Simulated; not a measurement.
# Collinear magnetic orders of SmS

Does SmS prefer parallel or opposed moments?

Method: PBE with U = 6 eV on Sm f; plane-wave spin-polarised DFT, collinear, default PAW files, self-consistent single point.

Report form: the programs' logs are mostly left out.

The database entry behind the starting cell differs from later determinations by our own check (inexact against later determinations), so it need not match the best structure at ambient conditions.

In doubt: a part-filled 4f shell, where there is one, can sit in one of many states (steps 2, 3, 4), so energies may not be the lowest and differences between runs may mislead; derivatives with an open 4f shell can jump between states (in some of the runs), which bears on exchange couplings and what follows from them.

## (1) The starting structure

The structure is cubic, space group Fm-3m (No. 225). The conventional cell has a = 5.880 Å, b = 5.880 Å, c = 5.880 Å, α = 90.00°, β = 90.00°, γ = 90.00°. Sm has 6 S at 2.94 Å nearest. Nearest to S lie 6 Sm at 2.94 Å. Farther neighbours and most contacts between anions are not listed.

## (2) Start 1: ferro +

The density is converged from the given moments; the state reached depends on that start.

All moments start parallel, the simplest order.

The input, input.yaml:

```yaml
crystal:
  lattice:
    - [0.0, 2.94, 2.94]
    - [2.94, 0.0, 2.94]
    - [2.94, 2.94, 0.0]
  atoms:
    - { symbol: Sm, position: [0.5, 0.5, 0.5], spin: 5.0 }
    - { symbol: S, position: [0.0, 0.0, 0.0] }
magnetization:
  spin_polarized: true
kpoints:
  mp_grid: { grid: [8, 8, 8] }
hamiltonian:
  xc: pbe
  hubbard: { sites: [{ species: Sm, l: f, u_eff: 6.0 }] }
scf:
  occupations: { method: fermi_dirac, width: 0.1 }
checkpoint:
  write: ground.run
  compress: false
  write_wavefunctions: false
  write_every: 100000
```

Launch:

```console
$ dft run input.yaml --threads 2 --pin off --max-ram 5120MiB --backend cpu --events-out ev --progress --plain --runs-dir out
```

Elapsed: 53 s, on 2 threads of Arm Neoverse N1, shared host; peak memory 0.43 GiB.

Site moment by atom:

| atom | site moment (μB) |
| --- | --- |
| Sm1 | 5.82 |
| S2 | -0.06 |

The run ends ferromagnetic, with moments up to 5.82 μB.

## (3) Order 2, typed as antiferro q=(0,0,1/2) +−

Wavevectors q are in fractions of the reciprocal vectors of the first cell as typed.

Opposed moments come next; the k mesh has the same density, so that energies compare.

To compare like with like, the orbital state of the lowest run so far is carried over.

This order needs a doubled cell of 4 atoms.

The input, input.yaml:

```yaml
crystal:
  lattice:
    - [0.0, 2.94, 2.94]
    - [2.94, 0.0, 2.94]
    - [5.88, 5.88, 0.0]
  atoms:
    - { symbol: Sm, position: [0.5, 0.5, 0.25], spin: 5.0 }
    - { symbol: Sm, position: [0.5, 0.5, 0.75], spin: -5.0 }
    - { symbol: S, position: [0.0, 0.0, 0.0] }
    - { symbol: S, position: [0.0, 0.0, 0.5] }
magnetization:
  spin_polarized: true
kpoints:
  mp_grid: { grid: [8, 8, 4] }
hamiltonian:
  xc: pbe
  hubbard:
    occupation_matrices:
      a0_more:
        matrix:
          - [0.6642, 0.1987, 0.1987, 0.0, 0.0636, -0.255, 0.255]
          - [0.1987, 0.8702, -0.1206, -0.0009, -0.0389, 0.1596, -0.1561]
          - [0.1987, -0.1206, 0.8702, 0.0009, -0.0389, 0.1561, -0.1596]
          - [0.0, -0.0009, 0.0009, 0.9939, 0.0, 0.0005, 0.0005]
          - [0.0636, -0.0389, -0.0389, 0.0, 0.9797, 0.0503, -0.0503]
          - [-0.255, 0.1596, 0.1561, 0.0005, 0.0503, 0.7878, 0.2031]
          - [0.255, -0.1561, -0.1596, 0.0005, -0.0503, 0.2031, 0.7878]
      a0_less:
        matrix:
          - [0.0041, 0.0, 0.0, 0.0, 0.0, 0.0001, -0.0001]
          - [0.0, 0.0028, 0.0001, 0.0, 0.0, -0.001, 0.0]
          - [0.0, 0.0001, 0.0028, 0.0, 0.0, 0.0, 0.001]
          - [0.0, 0.0, 0.0, 0.002, 0.0, 0.0, 0.0]
          - [0.0, 0.0, 0.0, 0.0, 0.002, 0.0, 0.0]
          - [0.0001, -0.001, 0.0, 0.0, 0.0, 0.0033, 0.0]
          - [-0.0001, 0.0, 0.001, 0.0, 0.0, 0.0, 0.0033]
    sites:
      - { site: 0, l: f, u_eff: 6.0, starting_ns: [{ spin: up, occupation_matrix: a0_more }, { spin: down, occupation_matrix: a0_less }] }
      - { site: 1, l: f, u_eff: 6.0, starting_ns: [{ spin: up, occupation_matrix: a0_less }, { spin: down, occupation_matrix: a0_more }] }
scf:
  occupations: { method: fermi_dirac, width: 0.1 }
  lower_state_search: "off"
checkpoint:
  write: ground.run
  compress: false
  write_wavefunctions: false
  write_every: 100000
```

Run time: 37 s. Hardware: 2 threads; peak memory 0.74 GiB.

Site moment by atom:

| atom | site moment (μB) |
| --- | --- |
| Sm1 | 5.82 |
| Sm2 | -5.82 |
| S3 | 0.00 |
| S4 | 0.00 |

The run ends antiferromagnetic, with moments up to 5.82 μB, 4.19 meV an atom above the first run in free energy.

## (4) Run 3 (antiferro q=(0,1/2,1/2) +−)

The shells start from the occupation matrices of the lowest run so far, in the hope that the orders share one orbital state.

The cell is doubled to 4 atoms to hold this order.

This run holds the same structure in another cell (b 4.158 → 8.316 Å, c 8.316 → 7.201 Å, α 60.0 → 30.0°, β 60.0 → 54.7°).

Changes to input.yaml since step 3:

```diff
@@ -3,9 +3,9 @@
     - [0.0, 2.94, 2.94]
-    - [2.94, 0.0, 2.94]
-    - [5.88, 5.88, 0.0]
+    - [5.88, 0.0, 5.88]
+    - [5.88, 2.94, 2.94]
   atoms:
-    - { symbol: Sm, position: [0.5, 0.5, 0.25], spin: 5.0 }
-    - { symbol: Sm, position: [0.5, 0.5, 0.75], spin: -5.0 }
+    - { symbol: Sm, position: [0.5, 0.0, 0.5], spin: 5.0 }
+    - { symbol: Sm, position: [0.5, 0.5, 0.5], spin: -5.0 }
     - { symbol: S, position: [0.0, 0.0, 0.0] }
-    - { symbol: S, position: [0.0, 0.0, 0.5] }
+    - { symbol: S, position: [0.0, 0.5, 0.0] }
 magnetization:
@@ -13,3 +13,3 @@
 kpoints:
-  mp_grid: { grid: [8, 8, 4] }
+  mp_grid: { grid: [8, 4, 8] }
 hamiltonian:
```

Elapsed: 72 s, on 2 threads; peak memory 0.97 GiB; 2.4 min of CPU time.

Site moment by atom:

| atom | site moment (μB) |
| --- | --- |
| Sm1 | 5.82 |
| Sm2 | -5.82 |
| S3 | 0.02 |
| S4 | -0.02 |

The run ends antiferromagnetic, with moments up to 5.82 μB, 5.37 meV an atom above the first run in free energy.

## (5) Ranking

Lowest of the starts tried; no proof of the ground state. Ranking, by row:

| typed order | final state | order kept | energy over the lowest (meV an atom) | energy (meV a magnetic atom) | largest moment (μB) | net moment (μB a cell) | atoms |
| --- | --- | --- | --- | --- | --- | --- | --- |
| ferro + | ferromagnetic | yes | 0 | 0 | 5.824 | 6 | 2 |
| antiferro q=(0,0,1/2) +- | antiferromagnetic | yes | 4.194 | 8.387 | 5.824 | 0 | 4 |
| antiferro q=(0,1/2,1/2) +- | antiferromagnetic | yes | 5.373 | 10.75 | 5.816 | 0 | 4 |

## (6) Against a Heisenberg model

Couplings from a run on the lowest state (constrained moments), the nearest shells, then any above a tenth of the largest J:

| pair | distance (Å) | mean J (meV) | range within the shell (meV) |
| --- | --- | --- | --- |
| Sm–Sm | 4.16 | 0.682 | 0.083 |
| Sm–Sm | 5.88 | 0.0568 | 0 |
| Sm–Sm | 7.20 | 0.00776 | 0 |
| Sm–Sm | 8.32 | 0.0179 | 0 |
| Sm–Sm | 9.30 | 0.00753 | 0 |
| Sm–Sm | 10.18 | 2.4e-4 | 0 |

With E = −Σ J e·e over ordered pairs, summed pair by pair out to 11.00 Å, the orders cost (meV a magnetic atom):

| typed order | self-consistent | from the couplings |
| --- | --- | --- |
| ferro + | 0.0 | 0.0 |
| antiferro q=(0,0,1/2) +- | 8.4 | 8.8 |
| antiferro q=(0,1/2,1/2) +- | 10.7 | 11.4 |

## (7) Summary of results

| Quantity | Value |
| --- | --- |
| lowest state found | ferromagnetic (typed ferro +) |
| largest site moment in that state | 5.82 μB |
| net moment a cell in that state | 6 μB |
| next state | antiferromagnetic, 8.39 meV a magnetic atom higher |

Of the runs that finished, the ferromagnetic state from the start «ferro +» lies lowest, with moments up to 5.82 μB, 8.4 meV a magnetic atom below the next, an antiferromagnetic state. The moments on Sm change by no more than 1 % between the orders, so they keep their size. The couplings rank the orders as the self-consistent runs do; the largest miss is 0.703 meV, on an order at 10.7 meV.

To bear in mind: Only free energies at a smearing of 0.1 eV are compared; with states at the Fermi level the differences shift at zero width. Only 3 distinct end states were reached, which is no proof of the ground state: further patterns and wavevectors are not in the ranking. The cell is a database entry; whether it is the phase that this substance takes at low temperature was not checked, so the results belong to this structure alone. Compounds of Ce, Sm and Yb can be of mixed valence; a U then imposes a local moment that the real crystal need not have. Open f shells have many stationary orbital fillings and no spin–orbit coupling acts here, so the state need not be the lowest and spin-only moments miss the orbital part.

[Logs and program files are shortened in this print: banners, set-up blocks, solver, clock and traceback lines can be left out without a mark of their own.]

[Logs are printed without paths, hosts, clocks, repeated set-up lines and the standing remarks that a program may print on its own settings, such as how far it seeks lower states.]

[Hosts, paths, dates, database ids (printed as entryN), source tags and the programs' standing remarks are cut or masked in the printed files.]

[Where a cell is said to come from a database of computed structures, the database is the Materials Project.]
